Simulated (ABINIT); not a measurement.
# KI (Fm-3m): a self-consistent loop beyond G0W0, cycle by cycle, part 2 of 3

How far does self-consistency move the gap of KI (Fm-3m)?

ABINIT 10.8.3; PBE and many-body steps on it, plane waves. Known limits of the many-body steps: not at the basis limit; no spin-orbit coupling; coarse k mesh.

So far. Step 7 (evGW0, cycle 3): Against the cycle before, the gap moves by +0.011 eV.

**8. evGW0, cycle 4**

Level of this step: evGW0 on PBE, plane waves, norm-conserving pseudopotentials (ABINIT).

The input, run.abi:

```
acell 3*1.0 Angstrom
rprim 
  0.000000000000 3.532775000000 3.532775000000
  3.532775000000 0.000000000000 3.532775000000
  3.532775000000 3.532775000000 -0.000000000000
ntypat 2
znucl 19 53
natom 2
typat 1 2
xred 
  0.000000000000 0.000000000000 0.000000000000
  0.500000000000 0.500000000000 0.500000000000
pp_dirpath "pseudos"
pseudos "K.upf, I.upf"
ecut 33
ngkpt 2 2 2
nshiftk 1
shiftk 0 0 0
kptopt 1
chksymbreak 0
istwfk *1
occopt 1
irdwfk 1
optdriver 4
nband 66
gwcalctyp 10
ecutsigx 33
symsigma 1
nkptgw 3
kptgw 
  0.0000000000 0.0000000000 0.0000000000
  0.5000000000 0.0000000000 0.0000000000
  0.5000000000 0.5000000000 0.0000000000
bdgw 
  1 12
  1 12
  1 12
ecuteps 3.9
irdscr 1
ppmodel 1
irdqps 1
indata_prefix "in"
outdata_prefix "out"
tmpdata_prefix "tmp"
```

Launch:

```console
$ OMP_NUM_THREADS=1 mpirun -n 4 abinit run.abi > log
```

What it wrote:

```text
.Version 10.8.3 of ABINIT. v10.8.2 released Aug 2026.

 Symmetries : space group Fm -3 m (#225); Bravais cF (face-center cubic)
[... echo of the input left out ...]
== DATASET  1 ==================================================================
-   mpi_nproc: 4, omp_nthreads: 1 (-1 if OMP is not activated)

--- !DatasetInfo
iteration_state: {dtset: 1, }
dimensions: {natom: 2, nkpt: 3, mband: 66, nsppol: 1, nspinor: 1, nspden: 1, mpw: 5434, }
cutoff_energies: {ecut:  33.0, pawecutdg:  -1.0, }
[...]
Convergence of QP corrections
 >>>>> For spin  1 <<<<<
.  kptgw no:  1; Maximum DeltaE = (  -6.674  -0.071) for band index:  1
.  kptgw no:  2; Maximum DeltaE = ( -14.087  -0.009) for band index:  4
.  kptgw no:  3; Maximum DeltaE = ( -17.102  -0.003) for band index:  4

== END DATASET(S) ==============================================================
================================================================================

 -outvars: echo values of variables after computation  --------
           etotal      0.0000000000E+00
            nband          66
             nkpt           3
          spgroup         225
 [... the other variables as echoed above ...]

 Calculation completed.
```

It took 8.4 s on 4 MPI ranks of Arm Neoverse V2, shared host; peak memory 0.72 GiB; 33 s of CPU time.

This step gave:

```yaml
quasiparticle_gap_on_the_points_computed: 5.842 eV
gap_of_the_density_functional_on_the_mesh: 3.962 eV
k_of_the_valence_top: 0, 0, 0
k_of_the_conduction_bottom: 0, 0, 0
least_direct_quasiparticle_gap_on_the_computed_points: 5.842 eV
```

Against the cycle before, the gap moves by +0.003 eV.

**9. Screening, 2×2×2 mesh, 66 bands, screening to 106.1 eV**

This step: RPA screening on PBE, plane waves, norm-conserving pseudopotentials.

run.abi, as its differences from that of step 8:

```diff
@@ -23,20 +23,13 @@
 irdwfk 1
-optdriver 4
+optdriver 3
 nband 66
+ecuteps 3.9
+inclvkb 2
+awtr 1
+symchi 1
 gwcalctyp 10
-ecutsigx 33
-symsigma 1
-nkptgw 3
-kptgw 
-  0.0000000000 0.0000000000 0.0000000000
-  0.5000000000 0.0000000000 0.0000000000
-  0.5000000000 0.5000000000 0.0000000000
-bdgw 
-  1 12
-  1 12
-  1 12
-ecuteps 3.9
-irdscr 1
-ppmodel 1
-irdqps 1
+mbpt_sciss 1.934 eV
+nqptdm 1
+qptdm 
+  0 0 0
 indata_prefix "in"
```

What it wrote:

```text
.Version 10.8.3 of ABINIT. v10.8.2 released Aug 2026.

 Symmetries : space group Fm -3 m (#225); Bravais cF (face-center cubic)
[... echo of the input left out ...]
== DATASET  1 ==================================================================
-   mpi_nproc: 4, omp_nthreads: 1 (-1 if OMP is not activated)

--- !DatasetInfo
iteration_state: {dtset: 1, }
dimensions: {natom: 2, nkpt: 3, mband: 66, nsppol: 1, nspinor: 1, nspden: 1, mpw: 5434, }
cutoff_energies: {ecut:  33.0, pawecutdg:  -1.0, }
electrons: {nelect:   1.60000000E+01, charge:   0.00000000E+00, occopt:   1.00000000E+00, tsmear:   1.00000000E-02, }

 SCREENING: Calculation of the susceptibility and dielectric matrices

 Based on a program developped by R.W. Godby, V. Olevano, G. Onida, and L. Reining.
 Incorporated in ABINIT by V. Olevano, G.-M. Rignanese, and M. Torrent.
.Using double precision arithmetic ; gwpc =  8

[... cell and pseudopotentials left out ...]
--------------------------------------------------------------------------------

 ==== K-mesh for the wavefunctions ====
 Number of points in the irreducible wedge :     3
[... list of points left out ...]
 Together with 48 symmetry operations and time-reversal symmetry
 yields     8 points in the full Brillouin Zone.

 ==== Q-mesh for the screening function ====
 Number of points in the irreducible wedge :     3
[... list of points left out ...]
 Together with 48 symmetry operations and time-reversal symmetry
 yields     8 points in the full Brillouin Zone.

 setmesh: FFT mesh size selected  =    36x   36x   36
          total number of points  =        46656

 vcoul_init : cutoff-mode = AUXILIARY_FUNCTION
 q-points for optical limit:   1
     1)      0.000010    0.000020    0.000030

 Dielectric matrix will be calculated only for some
 selected q points provided by the user through the input variables
 nqptdm and qptdm

- screening: taking advantage of time-reversal symmetry
- Maximum band index for partially occupied states nbvw = 8
- Remaining bands to be divided among processors   nbcw = 58
- Number of bands treated by each node ~14

 rdqps: reading QP wavefunctions of the previous step
        looking for file in_QPS
 file not found, 1st iteration initialized with KS eigenelements

 screening : performing a first self-consistency
 update of the energies in W by a scissor operator
 applying a scissor operator of [eV] :   1.934

 Number of electrons calculated from density =   16.0000; Expected =   16.0000
 average of density, n =  0.026887
 r_s =    2.0707
 omega_plasma =   15.8172 [eV]

 calculating chi0 at frequencies [eV] :
  1    0.000000E+00    0.000000E+00
  2    0.000000E+00    1.581715E+01

--------------------------------------------------------------------------------
  q-point number  1        q = ( 0.000000, 0.000000, 0.000000) [r.l.u.]
--------------------------------------------------------------------------------
[... chi0 elements left out ...]
 For q-point:  0.000010 0.000020 0.000030
  dielectric constant =   2.8333
  dielectric constant without local fields =   3.3373

  Average fulfillment of the sum rule on Im[epsilon] for q-point    1 :     73.70  [%]
[... wings left out ...]
== END DATASET(S) ==============================================================
================================================================================

 -outvars: echo values of variables after computation  --------
           etotal      0.0000000000E+00
            nband          66
             nkpt           3
          spgroup         225
 [... the other variables as echoed above ...]

 Calculation completed.
```

Elapsed: 2.9 s, on 4 MPI ranks; peak memory 0.16 GiB; 11 s of CPU time.

This step gave:

```
ε∞ with local fields, on this mesh, along the program's q direction : 2.833
the same without local fields                                       : 3.337
plasma frequency                                                    : 15.82 eV
plane waves in the screening matrix                                 : 229
```

This screening uses the functional's bands under a rigid shift, the mean opening of the cycle before.

**10. Screening, 2×2×2 mesh, 66 bands, screening to 106.1 eV**

This step: RPA screening on PBE from quasiparticle energies, plane waves, norm-conserving pseudopotentials.

run.abi, as its differences from that of step 9:

```diff
@@ -29,7 +29,8 @@
 symchi 1
+irdqps 1
 gwcalctyp 10
-mbpt_sciss 1.934 eV
-nqptdm 1
+nqptdm 2
 qptdm 
-  0 0 0
+  0.5000000000 0.0000000000 0.0000000000
+  0.5000000000 0.5000000000 0.0000000000
 indata_prefix "in"
```

The input, mrgscr.stdin:

```
2
merged
q0_SCR
out_SCR
1
```

Launch:

```console
$ OMP_NUM_THREADS=1 mpirun -n 4 abinit run.abi > log; mrgscr < mrgscr.stdin
```

What it wrote:

```text
.Version 10.8.3 of ABINIT. v10.8.2 released Aug 2026.

 Symmetries : space group Fm -3 m (#225); Bravais cF (face-center cubic)
[... echo of the input left out ...]
== DATASET  1 ==================================================================
-   mpi_nproc: 4, omp_nthreads: 1 (-1 if OMP is not activated)

--- !DatasetInfo
iteration_state: {dtset: 1, }
dimensions: {natom: 2, nkpt: 3, mband: 66, nsppol: 1, nspinor: 1, nspden: 1, mpw: 5434, }
cutoff_energies: {ecut:  33.0, pawecutdg:  -1.0, }
[...]
q-point number  2        q = ( 0.500000, 0.500000, 0.000000) [r.l.u.]
--------------------------------------------------------------------------------
[... chi0 elements left out ...]
  Average fulfillment of the sum rule on Im[epsilon] for q-point    3 :     82.35  [%]

== END DATASET(S) ==============================================================
================================================================================

 -outvars: echo values of variables after computation  --------
           etotal      0.0000000000E+00
            nband          66
             nkpt           3
          spgroup         225
 [... the other variables as echoed above ...]

 Calculation completed.
```

It took 2.7 s on 4 MPI ranks; peak memory 0.15 GiB; 10 s of CPU time.

This step gave:

```
plasma frequency                    : 15.82 eV
plane waves in the screening matrix : 229
```

This screening reads the quasiparticle levels of the cycle before.

**11. evGW, cycle 1**

This step: evGW on PBE, plane waves, norm-conserving pseudopotentials.

run.abi, as its differences from that of step 10:

```diff
@@ -23,14 +23,20 @@
 irdwfk 1
-optdriver 3
+optdriver 4
 nband 66
-ecuteps 3.9
-inclvkb 2
-awtr 1
-symchi 1
-irdqps 1
 gwcalctyp 10
-nqptdm 2
-qptdm 
+ecutsigx 33
+symsigma 1
+nkptgw 3
+kptgw 
+  0.0000000000 0.0000000000 0.0000000000
   0.5000000000 0.0000000000 0.0000000000
   0.5000000000 0.5000000000 0.0000000000
+bdgw 
+  1 12
+  1 12
+  1 12
+ecuteps 3.9
+irdscr 1
+ppmodel 1
+irdqps 1
 indata_prefix "in"
```

Launch:

```console
$ OMP_NUM_THREADS=1 mpirun -n 4 abinit run.abi > log
```

What it wrote:

```text
.Version 10.8.3 of ABINIT. v10.8.2 released Aug 2026.

 Symmetries : space group Fm -3 m (#225); Bravais cF (face-center cubic)
[... echo of the input left out ...]
== DATASET  1 ==================================================================
-   mpi_nproc: 4, omp_nthreads: 1 (-1 if OMP is not activated)

--- !DatasetInfo
iteration_state: {dtset: 1, }
dimensions: {natom: 2, nkpt: 3, mband: 66, nsppol: 1, nspinor: 1, nspden: 1, mpw: 5434, }
cutoff_energies: {ecut:  33.0, pawecutdg:  -1.0, }
[...]
Convergence of QP corrections
 >>>>> For spin  1 <<<<<
.  kptgw no:  1; Maximum DeltaE = (   1.237  -0.055) for band index:  1
.  kptgw no:  2; Maximum DeltaE = (   4.093   0.480) for band index:  1
.  kptgw no:  3; Maximum DeltaE = (  27.577   1.666) for band index:  1

== END DATASET(S) ==============================================================
================================================================================

 -outvars: echo values of variables after computation  --------
           etotal      0.0000000000E+00
            nband          66
             nkpt           3
          spgroup         225
 [... the other variables as echoed above ...]

 Calculation completed.
```

Run time: 8.4 s. Hardware: 4 MPI ranks; peak memory 0.72 GiB.

This step gave:

```yaml
quasiparticle_gap_on_the_points_computed: 6.178 eV
gap_of_the_density_functional_on_the_mesh: 3.962 eV
k_of_the_valence_top: 0, 0, 0
k_of_the_conduction_bottom: 0, 0, 0
least_direct_quasiparticle_gap_on_the_computed_points: 6.178 eV
```

Against G0W0 in ABINIT (2×2×2 mesh, 66 bands, screening to 106.1 eV, Godby-Needs plasmon pole), the gap moves by +0.570 eV.

**12. Screening, 2×2×2 mesh, 66 bands, screening to 106.1 eV**

This step: RPA screening on PBE, plane waves, norm-conserving pseudopotentials.

run.abi, as its differences from that of step 11:

```diff
@@ -23,20 +23,13 @@
 irdwfk 1
-optdriver 4
+optdriver 3
 nband 66
+ecuteps 3.9
+inclvkb 2
+awtr 1
+symchi 1
 gwcalctyp 10
-ecutsigx 33
-symsigma 1
-nkptgw 3
-kptgw 
-  0.0000000000 0.0000000000 0.0000000000
-  0.5000000000 0.0000000000 0.0000000000
-  0.5000000000 0.5000000000 0.0000000000
-bdgw 
-  1 12
-  1 12
-  1 12
-ecuteps 3.9
-irdscr 1
-ppmodel 1
-irdqps 1
+mbpt_sciss 2.278 eV
+nqptdm 1
+qptdm 
+  0 0 0
 indata_prefix "in"
```

What it wrote:

```text
.Version 10.8.3 of ABINIT. v10.8.2 released Aug 2026.

 Symmetries : space group Fm -3 m (#225); Bravais cF (face-center cubic)
[... echo of the input left out ...]
== DATASET  1 ==================================================================
-   mpi_nproc: 4, omp_nthreads: 1 (-1 if OMP is not activated)

--- !DatasetInfo
iteration_state: {dtset: 1, }
dimensions: {natom: 2, nkpt: 3, mband: 66, nsppol: 1, nspinor: 1, nspden: 1, mpw: 5434, }
cutoff_energies: {ecut:  33.0, pawecutdg:  -1.0, }
[...]
[... chi0 elements left out ...]
 For q-point:  0.000010 0.000020 0.000030
  dielectric constant =   2.7692
  dielectric constant without local fields =   3.2475

  Average fulfillment of the sum rule on Im[epsilon] for q-point    1 :     74.73  [%]
[... wings left out ...]
== END DATASET(S) ==============================================================
================================================================================

 -outvars: echo values of variables after computation  --------
           etotal      0.0000000000E+00
            nband          66
             nkpt           3
          spgroup         225
 [... the other variables as echoed above ...]

 Calculation completed.
```

Elapsed: 2.9 s, on 4 MPI ranks; peak memory 0.16 GiB; 11 s of CPU time.

This step gave:

| Item | Value |
| --- | --- |
| ε∞ with local fields, on this mesh, along the program's q direction | 2.769 |
| the same without local fields | 3.248 |
| plasma frequency | 15.82 eV |
| plane waves in the screening matrix | 229 |

This screening uses the functional's bands under a rigid shift, the mean opening of the cycle before.

**13. Screening, 2×2×2 mesh, 66 bands, screening to 106.1 eV**

This step: RPA screening on PBE from quasiparticle energies, plane waves, norm-conserving pseudopotentials.

run.abi, as its differences from that of step 12:

```diff
@@ -29,7 +29,8 @@
 symchi 1
+irdqps 1
 gwcalctyp 10
-mbpt_sciss 2.278 eV
-nqptdm 1
+nqptdm 2
 qptdm 
-  0 0 0
+  0.5000000000 0.0000000000 0.0000000000
+  0.5000000000 0.5000000000 0.0000000000
 indata_prefix "in"
```

mrgscr.stdin is that of step 10.

Launch:

```console
$ OMP_NUM_THREADS=1 mpirun -n 4 abinit run.abi > log; mrgscr < mrgscr.stdin
```

What it wrote:

```text
.Version 10.8.3 of ABINIT. v10.8.2 released Aug 2026.

 Symmetries : space group Fm -3 m (#225); Bravais cF (face-center cubic)
[... echo of the input left out ...]
== DATASET  1 ==================================================================
-   mpi_nproc: 4, omp_nthreads: 1 (-1 if OMP is not activated)

--- !DatasetInfo
iteration_state: {dtset: 1, }
dimensions: {natom: 2, nkpt: 3, mband: 66, nsppol: 1, nspinor: 1, nspden: 1, mpw: 5434, }
cutoff_energies: {ecut:  33.0, pawecutdg:  -1.0, }
[...]
q-point number  2        q = ( 0.500000, 0.500000, 0.000000) [r.l.u.]
--------------------------------------------------------------------------------
[... chi0 elements left out ...]
  Average fulfillment of the sum rule on Im[epsilon] for q-point    3 :     82.70  [%]

== END DATASET(S) ==============================================================
================================================================================

 -outvars: echo values of variables after computation  --------
           etotal      0.0000000000E+00
            nband          66
             nkpt           3
          spgroup         225
 [... the other variables as echoed above ...]

 Calculation completed.
```

Wall time 2.7 s (4 MPI ranks); peak memory 0.15 GiB.

Numbers from this step:

```yaml
plasma_frequency: 15.82 eV
plane_waves_in_the_screening_matrix: 229
```

This screening reads the quasiparticle levels of the cycle before.

**14. evGW, cycle 2**

This step: evGW on PBE, plane waves, norm-conserving pseudopotentials.

run.abi, as its differences from that of step 13:

```diff
@@ -23,14 +23,20 @@
 irdwfk 1
-optdriver 3
+optdriver 4
 nband 66
-ecuteps 3.9
-inclvkb 2
-awtr 1
-symchi 1
-irdqps 1
 gwcalctyp 10
-nqptdm 2
-qptdm 
+ecutsigx 33
+symsigma 1
+nkptgw 3
+kptgw 
+  0.0000000000 0.0000000000 0.0000000000
   0.5000000000 0.0000000000 0.0000000000
   0.5000000000 0.5000000000 0.0000000000
+bdgw 
+  1 12
+  1 12
+  1 12
+ecuteps 3.9
+irdscr 1
+ppmodel 1
+irdqps 1
 indata_prefix "in"
```

Launch:

```console
$ OMP_NUM_THREADS=1 mpirun -n 4 abinit run.abi > log
```

What it wrote:

```text
.Version 10.8.3 of ABINIT. v10.8.2 released Aug 2026.

 Symmetries : space group Fm -3 m (#225); Bravais cF (face-center cubic)
[... echo of the input left out ...]
== DATASET  1 ==================================================================
-   mpi_nproc: 4, omp_nthreads: 1 (-1 if OMP is not activated)

--- !DatasetInfo
iteration_state: {dtset: 1, }
dimensions: {natom: 2, nkpt: 3, mband: 66, nsppol: 1, nspinor: 1, nspden: 1, mpw: 5434, }
cutoff_energies: {ecut:  33.0, pawecutdg:  -1.0, }
[...]
Convergence of QP corrections
 >>>>> For spin  1 <<<<<
.  kptgw no:  1; Maximum DeltaE = (  -1.139  -0.052) for band index:  1
.  kptgw no:  2; Maximum DeltaE = ( -10.143  -0.043) for band index:  1
.  kptgw no:  3; Maximum DeltaE = ( -20.690  -0.000) for band index:  5

== END DATASET(S) ==============================================================
================================================================================

 -outvars: echo values of variables after computation  --------
           etotal      0.0000000000E+00
            nband          66
             nkpt           3
          spgroup         225
 [... the other variables as echoed above ...]

 Calculation completed.
```

It took 8.3 s on 4 MPI ranks; peak memory 0.72 GiB.

Numbers from this step:

```yaml
quasiparticle_gap_on_the_points_computed: 6.223 eV
gap_of_the_density_functional_on_the_mesh: 3.962 eV
k_of_the_valence_top: 0, 0, 0
k_of_the_conduction_bottom: 0, 0, 0
least_direct_quasiparticle_gap_on_the_computed_points: 6.223 eV
```

Against the cycle before, the gap moves by +0.045 eV.

**15. Screening, 2×2×2 mesh, 66 bands, screening to 106.1 eV**

This step: RPA screening on PBE, plane waves, norm-conserving pseudopotentials.

run.abi, as its differences from that of step 14:

```diff
@@ -23,20 +23,13 @@
 irdwfk 1
-optdriver 4
+optdriver 3
 nband 66
+ecuteps 3.9
+inclvkb 2
+awtr 1
+symchi 1
 gwcalctyp 10
-ecutsigx 33
-symsigma 1
-nkptgw 3
-kptgw 
-  0.0000000000 0.0000000000 0.0000000000
-  0.5000000000 0.0000000000 0.0000000000
-  0.5000000000 0.5000000000 0.0000000000
-bdgw 
-  1 12
-  1 12
-  1 12
-ecuteps 3.9
-irdscr 1
-ppmodel 1
-irdqps 1
+mbpt_sciss 2.317 eV
+nqptdm 1
+qptdm 
+  0 0 0
 indata_prefix "in"
```

What it wrote:

```text
.Version 10.8.3 of ABINIT. v10.8.2 released Aug 2026.

 Symmetries : space group Fm -3 m (#225); Bravais cF (face-center cubic)
[... echo of the input left out ...]
== DATASET  1 ==================================================================
-   mpi_nproc: 4, omp_nthreads: 1 (-1 if OMP is not activated)

--- !DatasetInfo
iteration_state: {dtset: 1, }
dimensions: {natom: 2, nkpt: 3, mband: 66, nsppol: 1, nspinor: 1, nspden: 1, mpw: 5434, }
cutoff_energies: {ecut:  33.0, pawecutdg:  -1.0, }
[...]
[... chi0 elements left out ...]
 For q-point:  0.000010 0.000020 0.000030
  dielectric constant =   2.7622
  dielectric constant without local fields =   3.2378

  Average fulfillment of the sum rule on Im[epsilon] for q-point    1 :     74.85  [%]
[... wings left out ...]
== END DATASET(S) ==============================================================
================================================================================

 -outvars: echo values of variables after computation  --------
           etotal      0.0000000000E+00
            nband          66
             nkpt           3
          spgroup         225
 [... the other variables as echoed above ...]

 Calculation completed.
```

Elapsed: 2.9 s, on 4 MPI ranks; peak memory 0.16 GiB.

This step gave:

- ε∞ with local fields, on this mesh, along the program's q direction: 2.762
- the same without local fields: 3.238
- plasma frequency: 15.82 eV
- plane waves in the screening matrix: 229

This screening uses the functional's bands under a rigid shift, the mean opening of the cycle before.

(Continued in part 3 of 3.)

[Paths, hosts, dates, memory and timing lines, banners, echoed tables and standing remarks are left out of the program output.]

[Logs are printed without paths, hosts, clocks, repeated set-up lines and the standing remarks that a program may print on its own settings, such as how far it seeks lower states.]

[Runs of the session that timed out or met a known fault of the program may be left out.]

[Hosts, paths, dates, database ids (printed as entryN), source tags and the programs' standing remarks are cut or masked in the printed files.]

[G0W0 gaps are taken among the corrected bands and points alone; a level outside them can change the order at an edge.]

[Where the unnamed code stands beside ABINIT at settings called matched, ABINIT's density can come from a denser mesh and the files from another edition; pairs whose starting gaps differed by over 0.03 eV were left out, so agreement reads better than it is.]
